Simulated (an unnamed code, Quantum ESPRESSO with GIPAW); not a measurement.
**Solid-state NMR of SnS2 (Berndtite-2T) by GIPAW**

The task is to compute the NMR parameters of SnS2 (Berndtite-2T) site by site.

Calculated with Quantum ESPRESSO with GIPAW 8.0dev (patched build); DFT, PBE, plane-wave PAW (pslibrary 1.0.0 recipes), scalar-relativistic, GIPAW; a patched development version of the program.

### Step 1. The starting structure

It takes space group P-3m1 (No. 164, trigonal). Conventional cell: a = 3.639 Å, b = 3.639 Å, c = 5.868 Å, α = 90.00°, β = 90.00°, γ = 120.00°. Nearest to Sn lie 6 S at 2.58 Å. Nearest to S lie 3 Sn at 2.58 Å. Farther neighbours and most contacts between anions are not listed.

The cell is an entry of the Crystallography Open Database; it need not be the form that is stable at ambient conditions.

This structure had its atoms relaxed beforehand (DFT, PBE, plane-wave PAW (pslibrary 1.0.0 recipes), Quantum ESPRESSO with GIPAW), starting from the database entry, since shieldings follow bond lengths closely.

### Step 2. The SCF step

First the ground state. The response equations take the occupied wavefunctions as exact, so conv_thr is set much tighter than for an energy. No empty states are asked for: the response is solved without them. The mesh has a spacing of 0.15 Å⁻¹ at most. The PAW files were made with ld1.x from the pslibrary 1.0.0 recipes, with GIPAW reconstruction switched on.

run_scf.py reads:

```python
from ase import Atoms
from ase.calculators.espresso import Espresso, EspressoProfile

atoms = Atoms(
    ['Sn', 'S', 'S'],
    cell=[
        [3.63900000, 0.00000000, 0.00000000],
        [-1.81950000, 3.15146644, 0.00000000],
        [0.00000000, 0.00000000, 5.86800000],
    ],
    scaled_positions=[
        [0.00000000, -0.00000000, 0.00000000],
        [0.66666667, 0.33333333, 0.74574334],
        [0.33333333, 0.66666667, 0.25425666],
    ],
    pbc=True,
)
atoms.calc = Espresso(
    profile=EspressoProfile(command='mpirun -np 4 pw.x -nk 4', pseudo_dir='./'),
    pseudopotentials={
        'Sn': 'Sn.pbe-dn-kjpaw_psl.1.0.0-gipaw.UPF',
        'S': 'S.pbe-n-kjpaw_psl.1.0.0-gipaw.UPF',
    },
    input_data={
        'control': {'calculation': 'scf', 'prefix': 'x', 'outdir': './tmp/'},
        'system': {'ecutwfc': 55, 'ecutrho': 330, 'nbnd': 13},
        'electrons': {'conv_thr': 1.0e-10, 'mixing_beta': 0.7, 'electron_maxstep': 100},
    },
    kpts=(14, 14, 8),
    koffset=(0, 0, 0),
)
print('energy', atoms.get_potential_energy(), 'eV')
```

ASE writes espresso.pwi from it and starts pw.x, whose log goes to espresso.pwo.

espresso.pwi reads:

```
&CONTROL
   calculation      = 'scf'
   outdir           = './tmp/'
   prefix           = 'x'
   pseudo_dir       = './'
/
&SYSTEM
   nbnd             = 13
   ecutwfc          = 55
   ecutrho          = 330
   ntyp             = 2
   nat              = 3
   ibrav            = 0
/
&ELECTRONS
   electron_maxstep = 100
   conv_thr         = 1e-10
   mixing_beta      = 0.7
/
&IONS
/
&CELL
/
&FCP
/
&RISM
/
ATOMIC_SPECIES
Sn 118.71 Sn.pbe-dn-kjpaw_psl.1.0.0-gipaw.UPF
S 32.06 S.pbe-n-kjpaw_psl.1.0.0-gipaw.UPF

K_POINTS automatic
14 14 8  0 0 0

CELL_PARAMETERS angstrom
3.63900000000000 0.00000000000000 0.00000000000000
-1.81950000000000 3.15146644000000 0.00000000000000
0.00000000000000 0.00000000000000 5.86800000000000

ATOMIC_POSITIONS angstrom
Sn 0.0000000000 0.0000000000 0.0000000000  
S 1.8195000182 1.0504888028 4.3760219191  
S -0.0000000182 2.1009776372 1.4919780809
```

Run with:

```bash
$ python run_scf.py
```

Log:

```text
Warning: card &CELL ignored
Warning: card &FCP ignored
Warning: card &RISM ignored

     using ibrav=0 with symmetry is DISCOURAGED, use correct ibrav instead

     bravais-lattice index     =            0
     lattice parameter (alat)  =       6.8767  a.u.
     unit-cell volume          =     454.1313 (a.u.)^3
     number of atoms/cell      =            3
     number of atomic types    =            2
     number of electrons       =        26.00
     number of Kohn-Sham states=           13
     kinetic-energy cutoff     =      55.0000  Ry
     charge density cutoff     =     330.0000  Ry
     scf convergence threshold =      1.0E-10
     mixing beta               =       0.7000
     number of iterations used =            8  plain     mixing
     Exchange-correlation= SLA-PW-PBX-PBC
                           (   1   4   3   4   0   0   0)
[...]
Sn               14.00   118.71000     Sn( 1.00)
     S                 6.00    32.06000     S ( 1.00)

     12 Sym. Ops., with inversion, found
[...]
number of k points=   168

     Number of k-points >= 100: set verbosity='high' to print them.

     Dense  grid:    45965 G-vectors     FFT dimensions: (  40,  40,  72)

     Smooth grid:    25025 G-vectors     FFT dimensions: (  36,  36,  54)

     Initial potential from superposition of free atoms

     starting charge      25.9986, renormalised to      26.0000
     Starting wfcs are   17 randomized atomic wfcs

     Self-consistent Calculation

     iteration #  1     ecut=    55.00 Ry     beta= 0.70
     Davidson diagonalization with overlap
     ethr =  1.00E-02,  avg # of iterations =  2.0

     Threshold (ethr) on eigenvalues was too large:
     Diagonalizing with lowered threshold

     Davidson diagonalization with overlap
     ethr =  6.14E-04,  avg # of iterations =  2.0

     total energy              =    -574.64123947 Ry
     estimated scf accuracy    <       0.14517036 Ry

     iteration #  2     ecut=    55.00 Ry     beta= 0.70
     Davidson diagonalization with overlap
     ethr =  5.58E-04,  avg # of iterations =  3.1

     total energy              =    -574.67478200 Ry
     estimated scf accuracy    <       0.14910140 Ry

     iteration #  3     ecut=    55.00 Ry     beta= 0.70
[...]
total energy              =    -574.70340291 Ry
     estimated scf accuracy    <       0.00247413 Ry

[...]
total energy              =    -574.70493284 Ry
[...]
iteration # 10     ecut=    55.00 Ry     beta= 0.70
     Davidson diagonalization with overlap
     ethr =  1.36E-11,  avg # of iterations =  4.4

     total energy              =    -574.70493284 Ry
     estimated scf accuracy    <          2.1E-09 Ry

     iteration # 11     ecut=    55.00 Ry     beta= 0.70
     Davidson diagonalization with overlap
     ethr =  7.91E-12,  avg # of iterations =  2.0

     End of self-consistent calculation
     [one-electron energies left out]

!    total energy              =    -574.70493284 Ry
     total all-electron energy =    -13951.534997 Ry
     estimated scf accuracy    <          6.1E-11 Ry

     The total energy is the sum of the following terms:
     one-electron contribution =     -82.98252646 Ry
     hartree contribution      =      58.38192321 Ry
     xc contribution           =     -58.43181852 Ry
     ewald contribution        =    -118.45434571 Ry
     one-center paw contrib.   =    -373.21816535 Ry

     convergence has been achieved in  11 iterations
[...]
JOB DONE.
```

It converged in 11 cycles to an estimated accuracy of 6e-11 Ry, on 168 irreducible k-points.

### Step 3. GIPAW: job nmr

The job finds the current that a weak uniform field induces (applied as a long wave, q_gipaw) and the field that this current makes at each nucleus. On atoms with p or d valence electrons much of the paramagnetic part arises close to the nucleus, where the PAW partial waves rebuild the true states. pawproj makes the reconstruction use the PAW data sets' own projectors.

nmr.in reads:

```
&inputgipaw
  job = 'nmr'
  prefix = 'x'
  tmp_dir = './tmp/'
  restart_mode = 'from_scratch'
  verbosity = 'low'
  q_gipaw = 0.01
  spline_ps = .true.
  conv_threshold = 1.0d-11
  use_nmr_macroscopic_shape = .false.
  pawproj(1) = .true.
  pawproj(2) = .true.
/
```

Run with:

```bash
$ mpirun -np 4 gipaw.x -in nmr.in > nmr.out
```

Log:

```text
[banner, memory and clock lines left out]
[a note of our patched build left out]

     Parallelizing q-star over 1 images

     IMPORTANT: XC functional enforced from input :
     Exchange-correlation= PBE
                           (   1   4   3   4   0   0   0)
     Any further DFT definition will be discarded
     Please, verify this is what you really want

[...]
WARNING: some symmetry operations do not permute x, y and z, so the susceptibility and the shape term are
     wrong: all shieldings move alike (in wurtzite BN nosym gave 13 and 6 ppm more at 3 and 6 points an axis).
     Run pw.x with nosym, and raise the mesh until the susceptibility stays

     alpha_pv=     42.1791 eV

     spline_ps is .false., expect some extrapolation errors

     q-space interpolation up to    66.00 Rydberg

     GIPAW job: nmr
     NMR macroscopic correction: no
[...]
Computing the magnetic susceptibility     isolve=0    ethr=  0.1000E-10
     Starting from scratch
     k-point #    1 of   168      pool #  1
[...]
End of magnetic susceptibility calculation

     f-sum rule (1st term):
           -24.3187          0.0000          0.0000
            -0.0000        -24.3187          0.0000
             0.0000          0.0000        -24.3034

     f-sum rule (2nd term):
            -0.2060          0.0000          0.0000
             0.0000         -0.2060         -0.0000
             0.0000         -0.0000         -0.2210

     f-sum rule (should be   -24.5235):
           -24.5247          0.0000          0.0000
            -0.0000        -24.5247         -0.0000
             0.0000         -0.0000        -24.5244

[... susceptibilities left out ...]
     Contributions to the NMR chemical shifts: -------------------------------

     Macroscopic shape contribution in ppm:                    0.00
             0.0000          0.0000          0.0000
             0.0000          0.0000          0.0000
             0.0000          0.0000          0.0000

     Core contribution in ppm:

     Atom  1  Sn  pos: (  0.000000  0.000000  0.000000)  core sigma:        5053.92
     Atom  2  S   pos: (  0.500000  0.288675  1.202534)  core sigma:         979.79
     Atom  3  S   pos: ( -0.000000  0.577350  0.409997)  core sigma:         979.79

     Bare contribution in ppm:

     Atom  1  Sn  pos: (  0.000000  0.000000  0.000000)  bare sigma:          93.74
[...]
Atom  2  S   pos: (  0.500000  0.288675  1.202534)  bare sigma:         -40.97
[...]
Atom  3  S   pos: ( -0.000000  0.577350  0.409997)  bare sigma:         -40.97
[...]
Diamagnetic contribution in ppm:

     Atom  1  Sn  pos: (  0.000000  0.000000  0.000000)  dia sigma:         103.47
[...]
Atom  2  S   pos: (  0.500000  0.288675  1.202534)  dia sigma:          -5.81
[...]
Atom  3  S   pos: ( -0.000000  0.577350  0.409997)  dia sigma:          -5.81
[...]
Paramagnetic contribution in ppm:

     Atom  1  Sn  pos: (  0.000000  0.000000  0.000000)  para sigma:        -117.37
[...]
Atom  2  S   pos: (  0.500000  0.288675  1.202534)  para sigma:       -1254.21
[...]
Atom  3  S   pos: ( -0.000000  0.577350  0.409997)  para sigma:       -1254.21
[...]
Paramagnetic US occ-occ contribution in ppm:

     Atom  1  Sn  pos: (  0.000000  0.000000  0.000000)  para_oo sigma:          -5.05
[...]
Atom  2  S   pos: (  0.500000  0.288675  1.202534)  para_oo sigma:          -1.05
[...]
Atom  3  S   pos: ( -0.000000  0.577350  0.409997)  para_oo sigma:          -1.05
[...]
Paramagnetic US L_R Q_R contribution in ppm:

     Atom  1  Sn  pos: (  0.000000  0.000000  0.000000)  para_lq sigma:       -2066.76
[...]
Atom  2  S   pos: (  0.500000  0.288675  1.202534)  para_lq sigma:         144.20
[...]
Atom  3  S   pos: ( -0.000000  0.577350  0.409997)  para_lq sigma:         144.20
[...]
Total NMR chemical shifts in ppm: ---------------------------------------
     (adopting the Simpson convention for anisotropy and asymmetry)-----------

     Atom  1  Sn  pos: (  0.000000  0.000000  0.000000)  Total sigma:        3061.95
          3031.5649         -0.0000          0.0000
             0.0000       3031.5649          0.0000
             0.0000          0.0000       3122.7103

     Sn      1    anisotropy:     91.15    eta:    0.0000
[...]
Atom  2  S   pos: (  0.500000  0.288675  1.202534)  Total sigma:        -178.05
          -106.1174          0.0000         -0.0000
             0.0000       -106.1174          0.0000
            -0.0000          0.0000       -321.9170

     S       2    anisotropy:   -215.80    eta:    0.0000
[...]
Atom  3  S   pos: ( -0.000000  0.577350  0.409997)  Total sigma:        -178.05
[... its tensor is left out ...]
```

The f-sum rule is met to 0.0012 of 24.5 (0.005 %). Converged shieldings require that this miss be small, but a small miss does not prove them. gipaw.x warns that with these symmetry operations the susceptibility and the shape term are unreliable; the other terms are not touched.

From the symmetric part of each tensor, with principal values σ11 ≤ σ22 ≤ σ33: σ_iso is their mean, the span is σ33 − σ11 and the skew 3(σ_iso − σ22)/span. (gipaw.x prints an anisotropy in another convention.)

| site | atom no. | atoms in cell | σ_iso (ppm) | span (ppm) | skew |
| --- | --- | --- | --- | --- | --- |
| Sn | 1 | 1 | 3062 | 91 | 1.00 |
| S | 2 | 2 | -178.1 | 215.8 | -1.00 |

The macroscopic shape term is switched off. Differences within the crystal don't depend on it, but shieldings of different compounds can't be compared to better than a few ppm without it.

An axis of order three or more runs through Sn and S, so two principal values coincide and the skew is ±1. In this run the largest span is that of S (site symmetry 3m), with principal values -321.9, -106.1 and -106.1 ppm.

### Step 4. Quadrupolar couplings

33S has a quadrupole moment, which couples to the field gradient and broadens the lines. The gradient is a property of the ground-state density and needs no response; it is taken from a second code that counts the whole PAW charge. C_Q = eQV_zz/h, with Q = -0.0694 barn for 33S.

This step: DFT, PBE, plane-wave PAW, default files (PAW set soft_2), scalar-relativistic, field gradients (unnamed code), on the same atoms.

input.yaml reads:

```yaml
crystal:
  lattice:
    - [3.639, 0.0, 0.0]
    - [-1.8195, 3.1514664444, 0.0]
    - [0.0, 0.0, 5.868]
  atoms:
    - { symbol: Sn, position: [0.0, 0.0, 0.0] }
    - { symbol: S, position: [0.66666667, 0.33333333, 0.7457433363] }
    - { symbol: S, position: [0.33333333, 0.66666667, 0.2542566637] }
kpoints:
  mp_grid: { grid: [14, 14, 8] }
scf:
  occupations: { method: fixed }
hamiltonian:
  xc: pbe
  pseudopotentials: { kind: paw, frozen_core: stored }
output:
  forces: false
  stress: false
  efg: { quadrupole_moments_barn: { S: -0.0694 } }
```

Run with:

```bash
$ dft run input.yaml --threads 4 --pin off --max-ram 8192MiB --backend cpu --events-out ev --progress --plain --runs-dir out
```

Log:

```text
[... set-up, SCF cycles and energies left out ...]
--- PAW observables at the nuclei: V_zz in 10²¹ V/m², potentials from the cell's mean, atoms counted from 1 ---
  atom   1  Sn V_zz =    +0.739616   η = 0.0000   by run symmetry: allowed
  atom   2  S  V_zz =    -3.688563   η = 0.0000   by run symmetry: allowed   C_q = +6.1897 MHz
  atom   3  S  V_zz =    -3.688563   η = 0.0000   by run symmetry: allowed   C_q = +6.1897 MHz
[the lines on potentials at the nuclei are left out]
```

The job ended after 2.8 s (4 threads; peak memory 0.43 GiB).

Among nuclei of half-integer spin the second-order effect is largest for 33S on S (spin 3/2, C_Q 6.19 MHz): at 9.4 T it moves the centre of gravity of the MAS line by -1013 ppm from δ_iso, and by a quarter of that at twice the field, by δ_Q = −(3/40)(C_Q/ν0)²(1 + η²/3)[I(I+1) − 3/4]/[I²(2I−1)²] × 10⁶ ppm with ν0 = 30.8 MHz. A line so broad is out of reach of MAS and is recorded static.

### Step 5. From shieldings to shifts

Covalently bonded atoms count as neighbours within 1.18 times the sum of their radii. Otherwise a cation's neighbours lie within 1.2 times its shortest bond (1.3 for large cations, each anion's radius taken off where they differ), and an anion's are the cations that count it.

| site | atom no. | atoms in cell | surroundings | bonds (Å) | σ_iso (ppm) | C_Q (MHz) | η_Q |
| --- | --- | --- | --- | --- | --- | --- | --- |
| Sn | 1 | 1 | SnS6 | 2.577 | 3062 | - | - |
| S | 2 | 2 | bound to Sn3 | 2.577 | -178.1 | 6.19 | 0.00 |

(Part 1 of 2 ends here.)

[Banner, clock, file and message-heading lines were taken out of the pw.x and gipaw.x logs.]

[Logs are printed without paths, hosts, clocks, repeated set-up lines and the standing remarks that a program may print on its own settings, such as how far it seeks lower states.]

[Hosts, paths, dates, database ids (printed as entryN), source tags and the programs' standing remarks are cut or masked in the printed files.]

[Where no reference line passes its bar on scatter, no shift is given, so a measured shift of this compound may stand uncompared.]
